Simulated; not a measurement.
## S_i (4-fold void) in ZnS (F-43m), charge −1

How does the lattice of ZnS (F-43m) respond to S_i (4-fold void) at charge −1, and which states lie at the filling edge? The model is a cell of 54 host atoms with 1 S put in.

Program: an electronic-structure code. Level of theory: plane-wave PAW DFT, r2SCAN; relaxation and single points of a defect supercell at fixed charge in a uniform background. Results are calculated unless marked as measured.

### Step 1. The starting structure

The cell holds 55 atoms: 27 Zn and 28 S. Its edges and angles: a = 11.435 Å, b = 11.435 Å, c = 11.435 Å, α = 60.0°, β = 60.0°, γ = 60.0°. It derives from ZnS (space group F-43m). Nearest the centre at fractional (0.083, 0.750, 0.750): S55 at 0.00 Å, Zn17 at 2.33 Å, Zn13 at 2.33 Å, Zn5 at 2.33 Å, Zn35 at 2.33 Å, S52 at 2.70 Å, S48 at 2.70 Å, S54 at 2.70 Å. The cell carries charge −1.

The host's dielectric constants go in as inputs: 6.09 for the electrons alone, 9.21 with the ions, computed on the host (DFPT, PBEsol, on the r2SCAN cell), and a cell off the functional's own equilibrium shifts the ionic part.

The cell's shortest repeat is 11.4 Å.

The run is spin-polarised, with the moment locked to 1 μB.

### Step 2. Relaxation, r2SCAN

Each atom starts 0.05 Å or so off its site in a random direction: a symmetric start keeps its symmetry, and would miss off-centre moves and Jahn–Teller distortions. Forces are taken at one point at (¼, ¼, ¼). The cell holds 1 electron more than the neutral one, with a uniform background that keeps it neutral on the whole. The electron count is odd, so at least one spin is unpaired; this run locks the moment at 1 μB.

File qm1_M1.relax/input.yaml:

```yaml
crystal:
  lattice:
    - [0.0, 8.08548368, 8.08548368]
    - [8.08548368, 0.0, 8.08548368]
    - [8.08548368, 8.08548368, 0.0]
  atoms:
    - { symbol: Zn, position: [0.0, 0.0, 0.0] }
    - { symbol: S, position: [0.25, 0.25, 0.25] }
    - { symbol: Zn, position: [0.0, 0.0, 0.33333333] }
    - { symbol: S, position: [0.25, 0.25, 0.58333333] }
    - { symbol: Zn, position: [0.0, 0.0, 0.66666667] }
    - { symbol: S, position: [0.25, 0.25, 0.91666667] }
    - { symbol: Zn, position: [0.0, 0.33333333, 0.0] }
    - { symbol: S, position: [0.25, 0.58333333, 0.25] }
    - { symbol: Zn, position: [0.0, 0.33333333, 0.33333333] }
    - { symbol: S, position: [0.25, 0.58333333, 0.58333333] }
    - { symbol: Zn, position: [0.0, 0.33333333, 0.66666667] }
    - { symbol: S, position: [0.25, 0.58333333, 0.91666667] }
    - { symbol: Zn, position: [0.0, 0.66666667, 0.0] }
    - { symbol: S, position: [0.25, 0.91666667, 0.25] }
    - { symbol: Zn, position: [0.0, 0.66666667, 0.33333333] }
    - { symbol: S, position: [0.25, 0.91666667, 0.58333333] }
    - { symbol: Zn, position: [0.0, 0.66666667, 0.66666667] }
    - { symbol: S, position: [0.25, 0.91666667, 0.91666667] }
    - { symbol: Zn, position: [0.33333333, 0.0, 0.0] }
    - { symbol: S, position: [0.58333333, 0.25, 0.25] }
    - { symbol: Zn, position: [0.33333333, 0.0, 0.33333333] }
    - { symbol: S, position: [0.58333333, 0.25, 0.58333333] }
    - { symbol: Zn, position: [0.33333333, 0.0, 0.66666667] }
    - { symbol: S, position: [0.58333333, 0.25, 0.91666667] }
    - { symbol: Zn, position: [0.33333333, 0.33333333, 0.0] }
    - { symbol: S, position: [0.58333333, 0.58333333, 0.25] }
    - { symbol: Zn, position: [0.33333333, 0.33333333, 0.33333333] }
    - { symbol: S, position: [0.58333333, 0.58333333, 0.58333333] }
    - { symbol: Zn, position: [0.33333333, 0.33333333, 0.66666667] }
    - { symbol: S, position: [0.58333333, 0.58333333, 0.91666667] }
    - { symbol: Zn, position: [0.33333333, 0.66666667, 0.0] }
    - { symbol: S, position: [0.58333333, 0.91666667, 0.25] }
    - { symbol: Zn, position: [0.33333333, 0.66666667, 0.33333333] }
    - { symbol: S, position: [0.58333333, 0.91666667, 0.58333333] }
    - { symbol: Zn, position: [0.33333333, 0.66666667, 0.66666667] }
    - { symbol: S, position: [0.58333333, 0.91666667, 0.91666667] }
    - { symbol: Zn, position: [0.66666667, 0.0, 0.0] }
    - { symbol: S, position: [0.91666667, 0.25, 0.25] }
    - { symbol: Zn, position: [0.66666667, 0.0, 0.33333333] }
    - { symbol: S, position: [0.91666667, 0.25, 0.58333333] }
    - { symbol: Zn, position: [0.66666667, 0.0, 0.66666667] }
    - { symbol: S, position: [0.91666667, 0.25, 0.91666667] }
    - { symbol: Zn, position: [0.66666667, 0.33333333, 0.0] }
    - { symbol: S, position: [0.91666667, 0.58333333, 0.25] }
    - { symbol: Zn, position: [0.66666667, 0.33333333, 0.33333333] }
    - { symbol: S, position: [0.91666667, 0.58333333, 0.58333333] }
    - { symbol: Zn, position: [0.66666667, 0.33333333, 0.66666667] }
    - { symbol: S, position: [0.91666667, 0.58333333, 0.91666667] }
    - { symbol: Zn, position: [0.66666667, 0.66666667, 0.0] }
    - { symbol: S, position: [0.91666667, 0.91666667, 0.25] }
    - { symbol: Zn, position: [0.66666667, 0.66666667, 0.33333333] }
    - { symbol: S, position: [0.91666667, 0.91666667, 0.58333333] }
    - { symbol: Zn, position: [0.66666667, 0.66666667, 0.66666667] }
    - { symbol: S, position: [0.91666667, 0.91666667, 0.91666667] }
    - { symbol: S, position: [0.083333, 0.75, 0.75] }
  host:
    repeats: [3, 3, 3]
    atoms:
      - { symbol: Zn, position: [0.0, 0.0, 0.0] }
      - { symbol: S, position: [0.75, 0.75, 0.75] }
total_charge: -1
basis:
  ecutwfc: 500
  xc_grid: 2
hamiltonian:
  xc: r2scan
  pseudopotentials: { kind: paw, paw: { folder: soft_1 } }
kpoints:
  mp_grid: { grid: [1, 1, 1], shift: [0.25, 0.25, 0.25] }
magnetization:
  spin_polarized: true
  initial_magnetization: 1
  spin_locking: { lock_magnetization: hard }
scf:
  occupations: { method: fixed }
  max_iter: 60
output:
  forces: true
  charged_corrections:
    epsilon: 6.09
    static_epsilon: 9.21
    defect_position: [0.083333, 0.75, 0.75]
relax:
  f_tol: 0.02
  max_steps: 80
  random_displacement: { amplitude: 0.05, seed: 9227 }
checkpoint:
  write: "../qm1_M1.relax.run"
  compress: false
  write_wavefunctions: true
  write_every: 100000
```

Run with:

```console
> dft run input.yaml --threads 8 --pin off --max-ram 15073MiB --backend cpu --events-out ev --progress --plain --runs-dir out
```

Numbers of over 12 decimals in the logs are rounded to 6 here.

The program printed:

```text
[... repeated set-up lines and file paths are left out, and long positions are rounded to six places ...]
Warning: This run holds its total moment fixed (magnetization.spin_locking.lock_magnetization: hard) and mixes its density by anderson or broyden (scf.mixing.algorithm, typed or taken by auto). [...]
Engine: dft, aarch64-unknown-linux-gnu
Pseudopotentials: kind: paw
Pseudopotential: Zn, paw, valence charge 12, recommended cutoff 500 eV (meta_gga), soft_1/Zn.paw
Pseudopotential: S, paw, valence charge 6, recommended cutoff 500 eV (meta_gga), soft_1/S.paw
Functional definition: r2SCAN
  parameter k0 = 0.174
  parameter k1 = 0.065
  parameter a1 = 4.9479
  exchange = r2scan_x(k0 = k0, k1 = k1, a1 = a1)
  correlation = r2scan_c
Crystal: 55 atoms, lattice volume = 1057.178 Å³
Basis set: ecut = 500 eV, 26813 PW (Γ), exchange–correlation on 180×180×180 points (8 copies of the dense FFT grid, shifted against one another)
Bands: 302, of which v1, the nominal top of the filled ones, is band 247 counted from 1 (246 counted from 0)
Symmetry: 1 space group operations
k-points: 1
Non-local potential: Zn, projectors of the file, l = 0: 2, l = 1: 2, l = 2: 3, l = 3: 1
Non-local potential: S, projectors of the file, l = 0: 2, l = 1: 2, l = 2: 1
PAW form: soft (Blöchl's): semilocal exchange-correlation on the pseudo side does not see the compensation charge
PAW frozen core: Zn, regenerated for the run's functional (the file was generated under x = pbe(κ = 0.804, μ = 0.219515), c = pbe(β = 0.066725))
PAW frozen core: S, regenerated for the run's functional (the file was generated under x = pbe(κ = 0.804, μ = 0.219515), c = pbe(β = 0.066725))
PAW one-centre angular grid: Zn, 590 points (default); XC on 160 Gauss nodes
PAW one-centre angular grid: S, 302 points (default); XC on 160 Gauss nodes
Initial density: superposition of atomic densities (chi_scale 0.1, normalization cell, long waves kept (reshape's long-wave potential 0.16 eV rms))
Starting moments: Σ|m| = 1 μB on 55 of 55 sites
Initial wavefunctions: pseudopotential atomic-orbital guess
Functional: x = r2scan, c = r2scan; τ floored in thin density (d = 2e-4 eV/Å³)
iter 1 solved again at ethr=2.72e-3 eV; its pass at ethr=3.10e-3 eV (dr2=1.34e1 eV) is discarded
SCF iter   1: F=—  HF=-115192.740628 eV  |F-HF|=—  |Δ(HF+E_count)|=         —  Δρ=2.45e-2 (↑2.28e-2 ↓2.45e-2)  dr2=1.35e1  dr2_τ=1.21e-1  dr2_m=9.71e-2  M=1.000 μB ∫|m|=1.035 μB  β_m=1.20  ethr=2.72e-3  ⟨swp⟩=1.0  Hψ=2882  notcnv=0  defer=98
preconditioner: auto → Resta (q_TF=auto, 2.403 Å⁻¹)  ε∞=5.6  [insulator: Δε(μ)=0.040 eV  Ē_g=11.795 eV  n_scr=258 (ndim 8)  ℏωp=25.4 eV  f_vac=0.000  ε∞_Penn≈5.6]
spin=Collinear: Resta preconditioning applied to the charge; magnetization (m = ρ↑ − ρ↓) channel mixes plain (no charge-response kernel on spin).
SCF iter   2: F=—  HF=-115192.572964 eV  |F-HF|=—  |Δ(HF+E_count)|=   1.68e-1  Δρ=1.46e-2 (↑1.46e-2 ↓1.44e-2)  dr2=5.98e0  dr2_τ=1.10e-2  dr2_m=2.37e-3  M=1.000 μB ∫|m|=1.160 μB  β_m=1.20  ethr=2.72e-3  ⟨swp⟩=3.0  Hψ=969  notcnv=0  defer=107  κ⁻¹=1.0e0(r=1)
SCF iter   3: F=—  HF=-115192.575559 eV  |F-HF|=—  |Δ(HF+E_count)|=   2.60e-3  Δρ=5.57e-3 (↑5.52e-3 ↓5.57e-3)  dr2=1.11e0  dr2_τ=3.25e-3  dr2_m=3.58e-3  M=1.000 μB ∫|m|=1.222 μB  β_m=1.20  ethr=1.21e-3  ⟨swp⟩=3.5  Hψ=1165  notcnv=0  defer=106  κ⁻¹=5.5e-2(r=2)
SCF iter   4: F=—  HF=-115192.589816 eV  |F-HF|=—  |Δ(HF+E_count)|=   1.43e-2  Δρ=2.12e-3 (↑1.79e-3 ↓2.12e-3)  dr2=1.17e-1  dr2_τ=7.20e-4  dr2_m=2.61e-3  M=1.000 μB ∫|m|=1.187 μB  β_m=1.20  ethr=2.25e-4  ⟨swp⟩=2.5  Hψ=950  notcnv=0  defer=107  κ⁻¹=1.3e-2(r=3)
SCF iter   5: F=—  HF=-115192.622034 eV  |F-HF|=—  |Δ(HF+E_count)|=   3.22e-2  Δρ=1.35e-3 (↑1.35e-3 ↓1.30e-3)  dr2=5.29e-2  dr2_τ=2.44e-4  dr2_m=3.13e-4  M=1.000 μB ∫|m|=1.181 μB  β_m=1.20  ethr=2.38e-5  ⟨swp⟩=2.0  Hψ=1003  notcnv=0  defer=107  κ⁻¹=2.2e-3(r=4)
SCF iter   6: F=—  HF=-115192.632097 eV  |F-HF|=—  |Δ(HF+E_count)|=   1.01e-2  Δρ=5.39e-4 (↑4.06e-4 ↓5.39e-4)  dr2=8.06e-3  dr2_τ=4.51e-5  dr2_m=2.31e-4  M=1.000 μB ∫|m|=1.184 μB  β_m=1.20  ethr=1.07e-5  ⟨swp⟩=2.5  Hψ=1004  notcnv=0  defer=107  κ⁻¹=6.6e-4(r=5)
SCF iter   7: F=—  HF=-115192.633142 eV  |F-HF|=—  |Δ(HF+E_count)|=   1.04e-3  Δρ=4.44e-4 (↑3.36e-4 ↓4.44e-4)  dr2=5.67e-3  dr2_τ=2.02e-5  dr2_m=6.77e-5  M=1.000 μB ∫|m|=1.184 μB  β_m=1.20  ethr=1.63e-6  ⟨swp⟩=2.0  Hψ=1098  notcnv=0  defer=107  κ⁻¹=4.6e-5(r=6)
SCF iter   8: F=—  HF=-115192.633498 eV  |F-HF|=—  |Δ(HF+E_count)|=   3.56e-4  Δρ=2.45e-4 (↑1.97e-4 ↓2.45e-4)  dr2=2.28e-3  dr2_τ=4.39e-6  dr2_m=1.39e-5  M=1.000 μB ∫|m|=1.184 μB  β_m=1.20  ethr=1.15e-6  ⟨swp⟩=3.0  Hψ=1470  notcnv=0  defer=107  κ⁻¹=1.4e-5(r=7)
SCF iter   9: F=—  HF=-115192.633144 eV  |F-HF|=—  |Δ(HF+E_count)|=   3.54e-4  Δρ=1.61e-4 (↑1.61e-4 ↓1.29e-4)  dr2=8.05e-4  dr2_τ=2.31e-6  dr2_m=7.91e-6  M=1.000 μB ∫|m|=1.185 μB  β_m=1.20  ethr=4.63e-7  ⟨swp⟩=2.5  Hψ=1220  notcnv=0  defer=107  κ⁻¹=1.3e-5(r=8)
SCF iter  10: F=—  HF=-115192.633021 eV  |F-HF|=—  |Δ(HF+E_count)|=   1.24e-4  Δρ=1.12e-4 (↑4.26e-5 ↓1.12e-4)  dr2=1.49e-4  dr2_τ=1.15e-6  dr2_m=3.26e-5  M=1.000 μB ∫|m|=1.184 μB  β_m=1.20  ethr=1.63e-7  ⟨swp⟩=2.0  Hψ=1000  notcnv=0  defer=107  κ⁻¹=8.1e-6(r=8)
SCF iter  11: F=—  HF=-115192.633183 eV  |F-HF|=—  |Δ(HF+E_count)|=   1.62e-4  Δρ=1.12e-4 (↑3.27e-5 ↓1.12e-4)  dr2=1.47e-4  dr2_τ=9.57e-7  dr2_m=2.75e-5  M=1.000 μB ∫|m|=1.185 μB  β_m=1.20  ethr=3.02e-8  ⟨swp⟩=3.0  Hψ=1493  notcnv=0  defer=107  κ⁻¹=1.7e-5(r=8)
SCF iter  12: F=—  HF=-115192.633280 eV  |F-HF|=—  |Δ(HF+E_count)|=   9.78e-5  Δρ=1.03e-4 (↑3.15e-5 ↓1.03e-4)  dr2=1.33e-4  dr2_τ=7.25e-7  dr2_m=2.14e-5  M=1.000 μB ∫|m|=1.185 μB  β_m=1.20  ethr=2.98e-8  ⟨swp⟩=3.0  Hψ=1466  notcnv=0  defer=107  κ⁻¹=1.5e-5(r=8)
SCF iter  13: F=—  HF=-115192.633330 eV  |F-HF|=—  |Δ(HF+E_count)|=   4.93e-5  Δρ=9.69e-5 (↑3.17e-5 ↓9.69e-5)  dr2=1.23e-4  dr2_τ=6.16e-7  dr2_m=1.85e-5  M=1.000 μB ∫|m|=1.184 μB  β_m=1.20  ethr=2.70e-8  ⟨swp⟩=2.5  Hψ=1219  notcnv=0  defer=107  κ⁻¹=7.8e-6(r=8)
SCF iter  14: F=—  HF=-115192.633498 eV  |F-HF|=—  |Δ(HF+E_count)|=   1.68e-4  Δρ=5.80e-5 (↑2.37e-5 ↓5.80e-5)  dr2=5.40e-5  dr2_τ=2.93e-7  dr2_m=6.79e-6  M=1.000 μB ∫|m|=1.184 μB  β_m=1.20  ethr=2.50e-8  ⟨swp⟩=4.0  Hψ=1715  notcnv=0  defer=107  κ⁻¹=7.7e-5(r=8)
SCF iter  15: F=—  HF=-115192.633557 eV  |F-HF|=—  |Δ(HF+E_count)|=   5.96e-5  Δρ=3.47e-5 (↑1.70e-5 ↓3.47e-5)  dr2=2.87e-5  dr2_τ=1.16e-7  dr2_m=2.01e-6  M=1.000 μB ∫|m|=1.185 μB  β_m=1.20  ethr=1.09e-8  ⟨swp⟩=4.0  Hψ=1714  notcnv=0  defer=107  κ⁻¹=1.5e-4(r=8)
[...]
SCF iter   5: F=—  HF=-115195.221485 eV  |F-HF|=—  |Δ(HF+E_count)|=   6.72e-4  Δρ=2.41e-5 (↑2.41e-5 ↓2.26e-5)  dr2=3.55e-5  dr2_τ=6.67e-8  dr2_m=2.46e-7  M=1.000 μB ∫|m|=1.181 μB  β_m=1.20  ethr=1.97e-8  ⟨swp⟩=3.0  Hψ=996  notcnv=0  defer=103  κ⁻¹=7.8e-4(r=4)
SCF iter   6: F=—  HF=-115195.221485 eV  |F-HF|=—  |Δ(HF+E_count)|=   2.03e-7  Δρ=1.18e-5 (↑1.12e-5 ↓1.18e-5)  dr2=6.17e-6  dr2_τ=3.27e-8  dr2_m=2.93e-7  M=1.000 μB ∫|m|=1.181 μB  β_m=1.20  ethr=7.19e-9  ⟨swp⟩=2.0  Hψ=942  notcnv=0  defer=103  κ⁻¹=3.9e-4(r=5)
SCF iter   7: F=—  HF=-115195.221486 eV  |F-HF|=—  |Δ(HF+E_count)|=   1.64e-6  Δρ=6.33e-6 (↑6.33e-6 ↓5.99e-6)  dr2=1.77e-6  dr2_τ=6.65e-9  dr2_m=1.23e-8  M=1.000 μB ∫|m|=1.181 μB  β_m=1.20  ethr=1.25e-9  ⟨swp⟩=3.0  Hψ=997  notcnv=0  defer=103  κ⁻¹=7.6e-5(r=6)
SCF iter   8: F=—  HF=-115195.221487 eV  |F-HF|=—  |Δ(HF+E_count)|=   4.31e-7  Δρ=3.14e-6 (↑3.01e-6 ↓3.14e-6)  dr2=3.67e-7  dr2_τ=1.70e-9  dr2_m=1.06e-8  M=1.000 μB ∫|m|=1.181 μB  β_m=1.20  ethr=3.59e-10  ⟨swp⟩=2.5  Hψ=995  notcnv=0  defer=103  κ⁻¹=1.8e-5(r=7)
SCF iter   9: F=—  HF=-115195.221487 eV  |F-HF|=—  |Δ(HF+E_count)|=   2.32e-7  Δρ=1.57e-6 (↑1.57e-6 ↓1.56e-6)  dr2=1.24e-7  dr2_τ=3.16e-10  dr2_m=3.84e-10  M=1.000 μB ∫|m|=1.181 μB  β_m=1.20  ethr=2.03e-11  ⟨swp⟩=5.0  Hψ=2368  notcnv=0  κ⁻¹=2.4e-6(r=8)
SCF iter  10: F=—  HF=-115195.221487 eV  |F-HF|=—  |Δ(HF+E_count)|=   4.57e-8  Δρ=7.12e-7 (↑7.12e-7 ↓7.11e-7)  dr2=2.43e-8  dr2_τ=9.28e-11  dr2_m=6.97e-10  M=1.000 μB ∫|m|=1.181 μB  β_m=1.20  ethr=2.03e-11  ⟨swp⟩=4.0  Hψ=2037  notcnv=0  κ⁻¹=8.2e-6(r=8)
SCF iter  11: F=-115195.221487 eV  HF=-115195.221487 eV  |F-HF|=4.37e-10  |Δ(HF+E_count)|=   6.82e-9  Δρ=3.61e-7 (↑3.61e-7 ↓3.42e-7)  dr2=5.97e-9  dr2_τ=1.77e-11  dr2_m=7.54e-11  M=1.000 μB ∫|m|=1.181 μB  ethr=4.93e-12  ⟨swp⟩=3.5  Hψ=1574  notcnv=0
SCF 19 converged in 11 iterations: F = -115195.221487 eV  dr2 = 5.97e-9
relax step  19: F+E_penalty+E_count = -115195.22148707 eV  Δ(F+E_penalty+E_count) = -8.904e-4 eV  max|allowed force component| = 1.969e-2 eV/Å  Δτ_max = 0.0167 Å  (11 SCF iters, accepted)
NSCF: frozen V_eff on 1 k-points
the band table was solved once a step of the walk had ended and its energy, with any forces and stress, was formed, with the checks that follow a solve (2676 applications of the Hamiltonian). They found nothing against the state; [...]
iter 1 solved again at ethr=1.21e-12 eV; its pass at ethr=3.10e-3 eV (dr2=5.97e-9 eV) is discarded
SCF iter   1: F=—  HF=-115195.221487 eV  |F-HF|=—  |Δ(HF+E_count)|=         —  Δρ=3.61e-7 (↑3.61e-7 ↓3.43e-7)  dr2=5.98e-9  dr2_τ=1.79e-11  dr2_m=7.71e-11  M=1.000 μB ∫|m|=1.181 μB  β_m=1.20  ethr=1.21e-12  ⟨swp⟩=2.0  Hψ=2173  notcnv=0
SCF iter   2: F=-115195.221487 eV  HF=-115195.221487 eV  |F-HF|=5.82e-10  |Δ(HF+E_count)|=  6.69e-10  Δρ=2.57e-7 (↑2.57e-7 ↓2.54e-7)  dr2=3.55e-9  dr2_τ=8.48e-12  dr2_m=3.85e-12  M=1.000 μB ∫|m|=1.181 μB  ethr=1.21e-12  ⟨swp⟩=2.5  Hψ=1106  notcnv=0
SCF 20 converged in 2 iterations: F = -115195.221487 eV  dr2 = 3.55e-9
NSCF: frozen V_eff on 1 k-points
the band table was solved once a step of the walk had ended and its energy, with any forces and stress, was formed, with the checks that follow a solve (1842 applications of the Hamiltonian). They found nothing against the state; [...]
SCF converged after 2 iterations
Stability not checked: this state was not tested for a lower state beside it, because the mixer in use, unlike msr1, does not test its closes by its own steps (another_mixer; see scf.mixing.algorithm and scf.lower_state_search)
Magnetization: 1.0000 μB (247.0000 up, 246.0000 down)
Absolute magnetization: 1.1862 μB (∫|ρ↑−ρ↓|, with the PAW one-centre terms)
Spin contamination: 0.0053 ħ² per cell (⟨S²⟩ above its minimum at these occupations)
Per-site moments (μB) at R_I (Å): [(0.00140884, 0.927375), (0.00283814, 0.945992), (-3.7714633312077583e-5, 0.953015), [... 52 left out ...]
Free energy (F): -115195.221487 eV
Harris-Foulkes:  -115195.221487 eV  (|F-HF|=5.82e-10)
Internal energy: -115195.221487 eV  (E = F + TS)
E sigma→0 (E₀):  -115195.221487 eV
Fermi energy:    7.775802 (↑ 7.775802, ↓ 6.400810) eV
--- Per-component energies (eV) ---
  E_band       = 56.398898
  E_kinetic    = 6944.192763
  E_local      = -61269.766050  (includes V_loc(G=0)·N_el)
  E_nonlocal   = 23282.990901
  E_hartree    = 23442.578141
  E_xc         = -4257.681034
  E_vxc        = -3905.736339  (∫ρ·V_xc dr)
  E_paw        = -69021.781457  (= ΣΔE_a)
  E_vpaw       = -12069.665865  (= ΣTr[D̂ρ^β])
  E_aug_tail   = 0.001933  (compensation charges beyond the density's cutoff)
  E_vtau       = 189.224879  (kinetic-family band-sum trace: ∫τ·v_τ [+ j·A + Jᵃ·Aᵃ] dr)
  E_ewald      = -34307.752560
  E_core_change = -8.004123  (= ΣΔE_core)
  E_smearing   = -0.000000  (= −TS)
  E_closure    = -0.000000  (closes the sum)
  E_deformation_potential = -12.134596  (in the stress; not in F)
  Σ components = -115195.221487   (vs F -115195.221487, Δ=0.00e0)
--- Forces (eV/Å), atoms counted from 1 ---
  atom   1  Zn    -0.00095146    -0.00462360    -0.00182646
  atom   2  S      0.00398516     0.00108529    -0.00123898
  [... 2 atoms left out ...]
  atom   5  Zn    -0.00099399     0.00578167    -0.00010230
  [... 4 atoms left out ...]
  atom  10  S      0.00465090     0.00331710     0.00215595
  [... 2 atoms left out ...]
  atom  13  Zn     0.00554295     0.00204682    -0.00146560
  [... 2 atoms left out ...]
  atom  16  S      0.00326704    -0.00436099    -0.00233349
  atom  17  Zn     0.00062120    -0.00085762     0.00214421
  [... 17 atoms left out ...]
  atom  35  Zn     0.00424944    -0.00043079    -0.00539785
  [... 12 atoms left out ...]
  atom  48  S     -0.00721188     0.00165530    -0.01814880
  [... 3 atoms left out ...]
  atom  52  S     -0.00408781    -0.00340000    -0.00019268
  [... 1 atom left out ...]
  atom  54  S      0.00191277     0.00695783     0.01034738
  atom  55  S     -0.00026363    -0.01120784     0.01968955
  max |Σ_I F_I| component: 1.33e-4 eV/Å
--- Charged-cell corrections in eV (Makov–Payne, q = -1.000 e, ε = 9.210) ---
  F (periodic)     = -115195.221487  (uncorrected; the corrections below are reported, never added to it)
  E_corr1          = +0.221642  (monopole, q²α_M/2εL)
  F Makov-Payne    = -115194.999845  (F + E_corr1; no measured alignment; for a localised charge, not one spread in a band: unchecked)
  no potential alignment in this run, which stands beside a crystal: run the host's input off dft write-host-input, and read the two finished runs by dft place-levels (neither reads a slab, a wire or a sheet, whose cell leaves a vacuum)
--- Band table (eV) ---
  k-point 0 ↑: bands = ["-8.0535", "-7.6687", "-7.4725", "-7.3982", [... 294 left out ...] "13.0872", "13.1283", "13.1668", "13.1901"]
  k-point 0 ↓: bands = ["-7.9959", "-7.6021", "-7.4125", "-7.3822", [... 294 left out ...] "13.0947", "13.1326", "13.1717", "13.2007"]
--- Relaxed structure (19 steps of the walk, 17 accepted, 0 SCFs on fresh bases) ---
  F+E_penalty+E_count = -115195.22148707 eV   max|allowed force component| = 1.969e-2 eV/Å
  atoms:
    - { symbol: Zn, position: [0.000522, 0.005494, -0.001803] }
    - { symbol: S, position: [0.249913, 0.248391, 0.248569] }
    [... 2 atoms left out ...]
    - { symbol: Zn, position: [0.008014, 0.008064, 0.649082] }
    [... 4 atoms left out ...]
    - { symbol: S, position: [0.250213, 0.584523, 0.584719] }
    [... 2 atoms left out ...]
    - { symbol: Zn, position: [0.021920, 0.622503, 0.012298] }
    [... 2 atoms left out ...]
    - { symbol: S, position: [0.267673, 0.933095, 0.550195] }
    - { symbol: Zn, position: [0.000550, 0.669917, 0.669728] }
    [... 17 atoms left out ...]
    - { symbol: Zn, position: [0.309517, 0.680816, 0.681039] }
    [... 12 atoms left out ...]
    - { symbol: S, position: [0.915066, 0.575896, 0.919828] }
    [... 3 atoms left out ...]
    - { symbol: S, position: [0.916970, 0.920569, 0.576906] }
    [... 1 atom left out ...]
    - { symbol: S, position: [0.870721, 1.004095, 0.902775] }
    - { symbol: S, position: [0.082902, 0.803878, 0.829102] }
```

Run time: 14 min. Hardware: 8 threads of Arm Neoverse V2, shared host; peak memory 5.1 GiB.

(Continued in part 2 of 2.)

[Logs are printed without paths, hosts, clocks, repeated set-up lines and the standing remarks that a program may print on its own settings, such as how far it seeks lower states.]

[Hosts, paths, dates, database ids (printed as entryN), source tags and the programs' standing remarks are cut or masked in the printed files.]

[A defect's name tells the site on which it was built; relaxed atoms can leave that site.]

[For some hosts the program warned that the k-mesh of the response run may be too coarse for force constants and the static dielectric constant; such warnings are not shown here.]
